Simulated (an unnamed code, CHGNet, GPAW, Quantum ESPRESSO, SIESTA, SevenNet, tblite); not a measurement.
# Void in P4S5 (90 atoms): one structure in several programs

Aim: run void in P4S5 (90 atoms) in several programs and set results side by side. A plane-wave run serves as the reference.

Program: the unnamed code. Level of theory: Kohn-Sham DFT, PBE, PAW, plane waves. Results are calculated unless marked as measured.

## (1) Starting point

The cell holds 90 atoms: 40 P and 50 S. Cell: a = 19.167 Å, b = 10.966 Å, c = 13.226 Å, α = 90.0°, β = 115.6°, γ = 90.0°. It derives from P4S5 (P2_1/m (measured, COD)), repeated 3×1×2. P2_1/m (COD entry) P4S5 (cell 6.389, 10.97, 6.613, 90, 115.7, 90), 3 x 1 x 2 conventional cells, the 8 P, 10 S nearest the centre removed; not relaxed, displaced by a Gaussian of 0.02 Å. Then every atom was moved at random, 0.02 Å r.m.s. a Cartesian component. Nearest the centre at fractional (0.533, 0.525, 0.521): P50 at 4.50 Å, P51 at 4.58 Å, S53 at 4.81 Å, S43 at 4.87 Å, S54 at 4.93 Å, S10 at 4.98 Å, P81 at 5.01 Å, S57 at 5.08 Å.

## (2) Plane-wave reference

The PAW files are the set soft_2.

File input.yaml:

```yaml
crystal:
  lattice:
    - [19.167, 0.0, 0.0]
    - [0.0, 10.966, 0.0]
    - [-5.72517, 0.0, 11.92265]
  atoms:
    - { symbol: P, position: [0.14067, 0.14694, 0.42753] }
    - { symbol: P, position: [0.19408, 0.64858, 0.06998] }
    - { symbol: P, position: [0.19121, 0.85576, 0.07239] }
    - { symbol: P, position: [0.14098, 0.35497, 0.43003] }
    [... 80 atom lines left out ...]
    - { symbol: S, position: [0.92502, 0.89323, 0.74205] }
    - { symbol: S, position: [0.92425, 0.11013, 0.95969] }
    - { symbol: S, position: [0.74275, 0.8947, 0.5385] }
    - { symbol: S, position: [0.92458, 0.39229, 0.96369] }
    - { symbol: S, position: [0.88061, 0.25117, 0.70646] }
    - { symbol: S, position: [0.78634, 0.75467, 0.79131] }
kpoints:
  mp_grid: { grid: [1, 1, 1] }
hamiltonian:
  xc: pbe
scf:
  occupations: { method: fermi_dirac, width: 0.05 }
output:
  forces: true
  eigenvalues: true
  populations: true
  stress: true
```

Launch:

```console
dft run input.yaml --threads 4 --pin off --max-ram 8192MiB --backend cpu --events-out ev --progress --plain --runs-dir out
```

Log:

```text
[...]
Pseudopotentials: kind: paw
Pseudopotential: P, paw, valence charge 5, recommended cutoff 420 eV (normal), P.paw
Pseudopotential: S, paw, valence charge 6, recommended cutoff 420 eV (normal), S.paw
[... 5 lines on functional and potentials left out ...]
Crystal: 90 atoms, lattice volume = 2505.966 Å³
Basis set: ecut = 420 eV, 48967 PW (Γ), exchange–correlation on 270×150×180 points (8 copies of the dense FFT grid, shifted against one another)
Bands: 340, of which v1, the nominal top of the filled ones, is band 250 counted from 1 (249 counted from 0)
Symmetry: 1 space group operations
Space group: P1 (ITA 1), of the structure as read, at distance tolerance 1.4e-4 Å
k-points: 1
[... 5 lines on functional and potentials left out ...]
Initial density: superposition of atomic densities (neutral atoms: chi_scale 0, normalization atom), corrected by the library's trained network
Initial wavefunctions: pseudopotential atomic-orbital guess
[...]
SCF iter   1: F=—  HF=-75327.354813 eV  |F-HF|=—  |Δ(HF+E_count)|=         —  Δρ=5.47e-3  dr2=2.12e0  ethr=1.77e-3  ⟨swp⟩=8.0  Hψ=1798  notcnv=0  defer=46
preconditioner: auto → LDOS  [metal: Δε(μ)=0.061 eV  Ē_g=9.215 eV  σ=0.050 eV  W_gap=0.29  n_scr=384 (ndim 8)  ℏωp=16.6 eV  f_vac=0.117  D(μ)=30.52/eV (n_scr^D=130)  β→1.0]
[...]
SCF iter  18: F=—  HF=-75326.979474 eV  |F-HF|=—  |Δ(HF+E_count)|=   3.74e-8  Δρ=1.63e-6  dr2=2.13e-7  ethr=1.69e-10  ⟨swp⟩=2.0  Hψ=407  notcnv=0  defer=75
SCF iter  19: F=-75326.979474 eV  HF=-75326.979474 eV  |F-HF|=4.52e-8  |Δ(HF+E_count)|=  3.49e-10  Δρ=9.14e-7  dr2=5.78e-8  ethr=2.00e-11  ⟨swp⟩=15.0  Hψ=1932  notcnv=0
SCF 1 converged in 19 iterations: F = -75326.979474 eV  dr2 = 5.78e-8
[...]
SCF converged after 19 iterations
Free energy (F): -75326.979474 eV
Harris-Foulkes:  -75326.979474 eV  (|F-HF|=4.52e-8)
Internal energy: -75326.673951 eV  (E = F + TS)
E sigma→0 (E₀):  -75326.826712 eV
Entropy (-TS):   -0.305524 eV (-3.395 meV/atom)
Fermi energy:    2.655791 eV
--- Per-component energies (eV) ---
[...]
Σ components = -75326.979474   (vs F -75326.979474, Δ=0.00e0)
--- Forces (eV/Å), atoms counted from 1 ---
  atom   1  P     -0.57737391    -0.19643061     0.51687209
  atom   2  P     -0.10537529    -0.35662208     0.37398345
  atom   3  P      0.54637954     0.30788998    -0.06139115
  atom   4  P     -0.06015453     0.21434945    -0.22755547
[...]
atom  90  S      1.55863813    -0.16576276     0.15851170
  max |Σ_I F_I| component: 3.48e-5 eV/Å
--- Stress (GPa, compression-positive) ---
        0.774523      -0.190100      -0.208367
       -0.190099       1.771945       0.193864
       -0.208367       0.193864       0.759792
  P = ⅓ Tr σ = 1.1021 GPa (11.021 kbar)
--- Band table (eV) ---
  k-point 0: bands = ["-13.5405", "-13.4219", "-13.3778", "-13.3527", [... 324 levels ...], "7.0107", "7.0343", "7.0559", "7.0952", "7.1708", "7.1959", "7.2339", "7.2813", "7.2935", "7.3355", "7.3842", "7.4125"]
--- Löwdin populations: 90 sites ---
  site symbol       q [e]
     0      P      4.7451
     1      P      4.7394
     2      P      4.7317
[...]
89      S      6.2293
  spilling = 0.015026 (of n_electrons = 500.000000)
```

Run time: 34 s. Hardware: 4 threads of Intel Xeon 6975P-C (Granite Rapids), shared host; peak memory 2.8 GiB; 2.1 min of CPU time.

In the SCF lines HF is the Harris–Foulkes energy and dr2 the Hartree energy of the density residual, in eV; the loop may stop once dr2 is under the threshold and the program's other checks hold. Hψ counts applications of the Hamiltonian.

The run gave:

| Property | Result |
| --- | --- |
| free energy | -75326.9795 eV |
| free energy per atom | -836.9664 eV/atom |
| SCF cycles | 19 |
| pressure | 1.102 GPa |
| r.m.s. force component | 0.6127 eV/Å |
| longest force | 2.968 eV/Å |
| Fermi energy | 2.656 eV |
| levels partly filled by over 2 per cent | 6 |
| spilling of the projection | 0.01503 |

Neighbours are counted within 2.58 Å (S-P), 2.42 Å (P-P).

Length of the force by element and coordination:

| element | coordination | atoms | mean length of the force (eV/Å) | spread | least | most |
| --- | --- | --- | --- | --- | --- | --- |
| P | all | 40 | 0.993 | 0.560 | 0.318 | 2.97 |
| P | 2 | 9 | 1.45 | 0.732 | 0.802 | 2.97 |
| P | 3 | 31 | 0.861 | 0.414 | 0.318 | 2.14 |
| S | all | 50 | 0.841 | 0.530 | 0.107 | 2.49 |
| S | 0 | 1 | 0.716 | 0 | 0.716 | 0.716 |
| S | 1 | 7 | 1.69 | 0.685 | 0.532 | 2.49 |
| S | 2 | 42 | 0.702 | 0.343 | 0.107 | 1.50 |

Löwdin charges by element and coordination (they lack the spilled electrons, 0.083 e an atom on average):

| element | coordination | atoms | mean charge (e) | spread | least | most |
| --- | --- | --- | --- | --- | --- | --- |
| P | all | 40 | 0.316 | 0.0844 | 0.0807 | 0.452 |
| P | 2 | 9 | 0.242 | 0.0876 | 0.0807 | 0.388 |
| P | 3 | 31 | 0.337 | 0.0701 | 0.248 | 0.452 |
| S | all | 50 | -0.102 | 0.0565 | -0.232 | 0.0199 |
| S | 0 | 1 | -0.211 | 0 | -0.211 | -0.211 |
| S | 1 | 7 | -0.193 | 0.037 | -0.232 | -0.143 |
| S | 2 | 42 | -0.0844 | 0.0399 | -0.160 | 0.0199 |

The levels nearest the highest filled one (over half full), pooled over k-points and spins:

| level less the highest filled one (eV) | occupation |
| --- | --- |
| -0.350 | 2.00 |
| -0.302 | 2.00 |
| -0.218 | 1.98 |
| -0.200 | 1.96 |
| -0.0698 | 1.61 |
| 0 | 1.01 |
| 0.031 | 0.705 |
| 0.0594 | 0.471 |
| 0.106 | 0.216 |
| 0.172 | 0.063 |
| 0.414 | 0.001 |
| 0.825 | 0 |

## (3) Local order

Density 1.88 g/cm³, 27.84 Å³ an atom.

Pair distribution functions g(r), in bins of 0.2 Å:

| r (Å) | total | S-S | S-P | P-P |
| --- | --- | --- | --- | --- |
| 2.00 | 2.19 | 0.00 | 4.43 | 0.00 |
| 2.20 | 3.19 | 0.00 | 5.75 | 1.73 |
| 2.40 | 0.13 | 0.00 | 0.00 | 0.67 |
| 2.60 | 0.00 | 0.00 | 0.00 | 0.00 |
| 2.80 | 0.00 | 0.00 | 0.00 | 0.00 |
| 3.00 | 0.03 | 0.08 | 0.00 | 0.00 |
| 3.20 | 0.51 | 1.34 | 0.00 | 0.47 |
| 3.40 | 2.75 | 3.40 | 1.61 | 4.57 |
| 3.60 | 2.27 | 1.54 | 2.35 | 3.21 |
| 3.80 | 1.44 | 2.64 | 0.59 | 1.70 |
| 4.00 | 1.16 | 1.79 | 1.24 | 0.00 |
| 4.20 | 0.60 | 0.22 | 1.09 | 0.00 |
| 4.40 | 0.64 | 0.96 | 0.70 | 0.00 |
| 4.60 | 1.47 | 1.52 | 1.88 | 0.34 |
| 4.80 | 0.90 | 0.95 | 1.19 | 0.11 |
| 5.00 | 0.55 | 0.33 | 0.75 | 0.39 |
| 5.20 | 0.76 | 0.00 | 0.97 | 1.41 |
| 5.40 | 0.59 | 0.47 | 0.87 | 0.08 |
| 5.60 | 1.37 | 0.96 | 1.42 | 1.90 |
| 5.80 | 0.93 | 0.45 | 1.09 | 1.28 |
| 6.00 | 0.51 | 0.37 | 0.19 | 1.52 |
| 6.20 | 1.08 | 1.90 | 0.72 | 0.72 |
| 6.40 | 1.77 | 1.60 | 1.88 | 1.74 |
| 6.60 | 1.38 | 2.19 | 0.65 | 1.94 |
| 6.80 | 0.75 | 0.91 | 0.70 | 0.65 |
| 7.00 | 1.39 | 1.22 | 1.48 | 1.41 |
| 7.20 | 0.99 | 0.95 | 0.98 | 1.06 |
| 7.40 | 0.98 | 1.06 | 1.08 | 0.59 |

Bonds by pair of elements; cutoffs follow the first minimum of g(r), held within bounds set by covalent radii, and pairs that aren't listed don't count as bonded:

| pair A-B | cutoff (Å) | bonds | mean length (Å) | spread (Å) | shortest (Å) | B about A | A about B |
| --- | --- | --- | --- | --- | --- | --- | --- |
| S-P | 2.58 | 91 | 2.11 | 0.04 | 2.02 | 1.82 | 2.27 |
| P-P | 2.42 | 10 | 2.29 | 0.048 | 2.24 | 0.5 | 0.5 |

How many atoms have how many bonded neighbours:

| element | mean | 0 | 1 | 2 | 3 |
| --- | --- | --- | --- | --- | --- |
| P | 2.77 | 0 | 0 | 9 | 31 |
| S | 1.82 | 1 | 7 | 42 | 0 |

Rings of the network by King's shortest-path rule, up to 12 atoms, one path for each pair of neighbours; H, halogens, alkali and alkaline-earth atoms are left out, and the last column divides by all other atoms, bonded or not:

| ring size (atoms) | rings | per network atom |
| --- | --- | --- |
| 5 | 17 | 0.189 |
| 6 | 13 | 0.144 |
| 7 | 1 | 0.011 |
| 8 | 1 | 0.011 |

## (4) What was run beside it

The programs:
- CHGNet: machine-learned potential, published weights.
- GPAW 26.7.0: PAW with atomic orbitals (LCAO), plane waves or a real-space grid of spacing h.
- Quantum ESPRESSO 7.5: plane waves; labels (QE) give functional, pseudopotential set and cutoffs of waves/density.
- SIESTA 5.4.2: numerical atomic orbitals, whose automatically made sets are far from complete, with PseudoDojo norm-conserving potentials that we converted to its format (checked against plane waves on the same files for H, C, O, Si, Ge and Ca alone); labels give functional, basis size, energy shift and mesh cutoff.
- SevenNet: machine-learned potential, published weights.
- tblite 0.8.0: extended tight binding, driven from Python.

All use the same cell and atoms; the electronic-structure runs use the same k-mesh, and an electronic temperature of 580 K (0.05 eV) where levels are smeared.

Differences are against the plane-wave reference, forces as r.m.s. over components; share is that over the reference's r.m.s. force, slope the least-squares factor from reference forces to these. Total energies of different programs have different zeros and aren't compared.

| run | Δ force, r.m.s. (meV/Å) | share (%) | slope | Δ pressure (GPa) | cores | CPU time | memory (GiB) |
| --- | --- | --- | --- | --- | --- | --- | --- |
| reference | - | - | - | - | 4 | 2.1 min | 2.8 |
| CHGNet r2SCAN potential | 423 | 69.1 | 0.387 | -1.74 | 1 | - | - |
| GPAW PBE, LCAO dzp, h 0.2 Å | 248 | 40.5 | 1.038 | - | 1 | - | - |
| GPAW PBE, LCAO sz(dzp), h 0.2 Å (coarse) | 2920 | 477 | 1.369 | - | 1 | - | - |
| GPAW PBE, LCAO szp(dzp), h 0.2 Å (coarse) | 777 | 127 | 1.073 | - | 1 | - | - |
| GPAW revPBE, LCAO dzp, h 0.2 Å | 257 | 42.0 | 1.048 | - | 1 | - | - |
| QE PBE, sssp-1.3.0-efficiency, 45/360 Ry | 7.46 | 1.22 | 1.002 | 0.0276 | 4 | - | - |
| SIESTA BLYP, PBE potentials, DZP, shift 0.01 Ry, mesh 300 Ry | 450 | 73.5 | 1.022 | 2.41 | 2 | - | - |
| SIESTA PBE, DZP, shift 0.01 Ry, mesh 300 Ry | 211 | 34.4 | 1.009 | -0.549 | 2 | - | - |
| SIESTA PBE, DZP, shift 0.04 Ry, mesh 300 Ry (coarse) | 240 | 39.2 | 1.119 | -8.55 | 2 | - | - |
| SIESTA PBE, SZ, shift 0.01 Ry, mesh 300 Ry (coarse) | 3032 | 495 | 1.421 | 18.2 | 1 | - | - |
| SevenNet 0 potential | 274 | 44.7 | 0.760 | -0.759 | 1 | - | - |
| SevenNet l3i5 potential | 218 | 35.6 | 0.827 | -0.453 | 1 | - | - |
| tblite GFN1-xTB | 402 | 65.6 | 1.217 | -4.63 | 1 | - | - |
| tblite GFN2-xTB | 240 | 39.1 | 1.056 | -1.87 | 1 | - | - |

Rows marked coarse were listed beforehand as settings not expected to be converged; some can still land near the reference.

CPU time is summed over cores on a shared host, where runs went side by side, so it is rough.

Mean charges by element (e), by run and scheme:

| run | scheme | P | S |
| --- | --- | --- | --- |
| reference | Löwdin | +0.32 | -0.10 |
| SIESTA BLYP, PBE potentials, DZP, shift 0.01 Ry, mesh 300 Ry | Hirshfeld | +0.08 | -0.06 |
| SIESTA PBE, DZP, shift 0.01 Ry, mesh 300 Ry | Hirshfeld | +0.07 | -0.06 |
| tblite GFN1-xTB | Mulliken | +0.13 | -0.11 |
| tblite GFN2-xTB | Mulliken | +0.13 | -0.10 |

The reference's Löwdin charges lack the electrons that the projection spills, 0.083 e an atom on average.

## (5) What came out

| Quantity | Value |
| --- | --- |
| reference r.m.s. force component | 0.613 eV/Å |
| nearest in forces | QE PBE, sssp-1.3.0-efficiency, 45/360 Ry, 1.2 % |
| farthest in forces | SIESTA PBE, SZ, shift 0.01 Ry, mesh 300 Ry (coarse), 495 % |

In words: PBE on plane waves or a grid with other potentials, cutoffs or grids, coarse settings apart, differs from the reference by 1.2 % (QE PBE, sssp-1.3.0-efficiency, 45/360 Ry) of the r.m.s. force; this holds the reference's own error, so differences of a few per cent don't tell which side is nearer the exact PBE result (QE's 45 Ry are 612 eV, against the reference's 420 eV). The PBE runs in local orbitals, coarse settings apart, differ by 34 % (SIESTA PBE, DZP, shift 0.01 Ry, mesh 300 Ry) to 41 % (GPAW PBE, LCAO dzp, h 0.2 Å); basis, grid and potentials can all enter. Tight binding differs by 39 % (tblite GFN2-xTB) to 66 % (tblite GFN1-xTB); it is another model, with fitted parameters of its own, and the xTB methods hold dispersion. Machine-learned potentials differ by 36 % (SevenNet l3i5 potential) to 69 % (CHGNet r2SCAN potential); they were trained on other programs' data, some at another functional. The reference samples few k-points for this cell, and its sampling error, which other DFT runs on the same mesh share, can be part of so large a difference. Among those trained on PBE data the slope goes as low as 0.76, with a correlation of 0.90, so directions differ as well as sizes. Rows with another functional or a dispersion term differ by 42 % (GPAW revPBE, LCAO dzp, h 0.2 Å) to 73 % (SIESTA BLYP, PBE potentials, DZP, shift 0.01 Ry, mesh 300 Ry), which mixes the change of model with differences of basis and potentials, some of them made for another functional. Runs with settings chosen to be coarse differ by 39 % (SIESTA PBE, DZP, shift 0.04 Ry, mesh 300 Ry) to 495 % (SIESTA PBE, SZ, shift 0.01 Ry, mesh 300 Ry), their programs' other errors included. The tblite GFN2-xTB pressure misses by -1.9 GPa. In pressure, SIESTA PBE, SZ, shift 0.01 Ry, mesh 300 Ry misses by +18.2 GPa, at the same functional. Charges hang on model, scheme and program or settings: among these rows the mean for P runs from +0.07 to +0.32 e. In the reference: counting bands leaves a spacing of only 0.031 eV (at Γ alone), which the smearing bridges: 6 levels are partly filled by over 2 %, so a gap, if any, is small at this level. In the reference: forces differ by site in this geometry: S atoms with 1 neighbour bear 1.7 eV/Å on average, against 0.70 eV/Å for those with 2. Periodic xTB results under one method name differ between programs and library versions. Machine-learned potentials mimic data converged in k, so the reference's own k-point error enters their differences. The runs have no spin polarisation, so any moments at edges, vacancies or dangling bonds can't form. The electronic-structure runs sample only Γ, in a cell whose shortest periodic width is 11 Å, which is coarse for a cell with partly filled levels.

[Also dropped from logs without a mark: logging warnings of Python, and SIESTA's first energy breakdown and zero terms.]

[Logs are printed without paths, hosts, clocks, repeated set-up lines and the standing remarks that a program may print on its own settings, such as how far it seeks lower states.]

[Hosts, paths, dates, database ids (printed as entryN), source tags and the programs' standing remarks are cut or masked in the printed files.]
